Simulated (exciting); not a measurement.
The O K edge of atom 5 in ScCuO2, space group P6_3/mmc, with 1 Cu at 1.83 Å and 3 Sc at 2.12 Å (distorted tetrahedral, site symmetry 3m), was computed at 2 levels: exchange and screened direct term (singlet BSE) and independent particles. Common settings: exciting, all-electron LAPW+lo, LDA, 5×5×1 shifted k points, 45 conduction bands, |G+q| up to 3 bohr⁻¹, full RPA screening with nempty = 75, Lorentzian half width 0.45 eV.

Energy from the Kohn–Sham onset, core level to the lowest empty state found on the meshes used; all runs on one relative scale:

```tsv
E (eV)	run 1	run 2
-4.5	0.03	0.06
-4.0	0.03	0.07
-3.5	0.04	0.09
-3.0	0.04	0.13
-2.5	0.05	0.18
-2.0	0.07	0.29
-1.5	0.09	0.54
-1.0	0.12	1.33
-0.5	0.20	2.63
0.0	0.40	2.10
0.5	0.83	1.53
1.0	1.07	1.02
1.5	1.48	0.90
2.0	1.24	1.25
2.5	0.71	1.85
3.0	0.58	1.18
3.5	0.94	0.91
4.0	1.54	0.75
4.5	1.37	0.69
5.0	1.00	0.71
5.5	0.81	0.74
6.0	0.75	0.74
6.5	0.68	0.93
7.0	0.73	0.99
7.5	0.81	0.98
8.0	0.91	0.95
8.5	0.98	0.90
9.0	1.01	0.76
9.5	1.12	0.58
10.0	0.90	0.61
10.5	0.71	0.76
11.0	0.90	0.63
11.5	0.77	0.68
12.0	0.84	0.58
12.5	0.92	0.50
13.0	0.75	0.46
13.5	0.76	0.34
14.0	0.60	0.30
14.5	0.39	0.45
15.0	0.44	0.67
15.5	0.66	0.62
16.0	0.83	0.55
16.5	0.83	0.51
17.0	0.80	0.49
17.5	0.81	0.39
18.0	0.70	0.31
18.5	0.56	0.30
19.0	0.51	0.26
19.5	0.45	0.23
20.0	0.37	0.21
```

Q: Which run is which, and why?

Run 1: independent particles; highest local maximum in the window at 4.1 eV. Run 2: exchange and screened direct term (singlet BSE); highest local maximum in the window at -0.4 eV. The attractive direct term pulls weight down: the curves pass 0.40 at 0.0 and -1.7 eV in the order of the runs. Fine structure above the first lines is partly noise of the 25-point mesh.

Wall times in the study that this comes from, which may hold more runs than are used here (exciting, LDA, LAPW, ScCuO2, 8 atoms), on shared hosts:

| run | k-mesh | empty bands | hardware | runs | wall time |
| --- | --- | --- | --- | --- | --- |
| SCF | 6×6×1 | – | 2 MPI ranks of Arm Neoverse V1 | 2 | 4.3 min each |
| core-level BSE | 5×5×1 | 45 | 2 MPI ranks of Arm Neoverse V1 | 1 | 26 min |
| independent-particle core spectrum, from stored matrix elements | 5×5×1 | 45 | 2 threads of Arm Neoverse V1 | 1 | 3 s |

Each time is that of one step. Some steps read the files of earlier runs, which need not all be listed here.

[Banner, clock and machine lines of the logs are left out without a mark of their own.]

[Logs are printed without paths, hosts, clocks, repeated set-up lines and the standing remarks that a program may print on its own settings, such as how far it seeks lower states.]

[Hosts, paths, dates, database ids (printed as entryN), source tags and the programs' standing remarks are cut or masked in the printed files.]
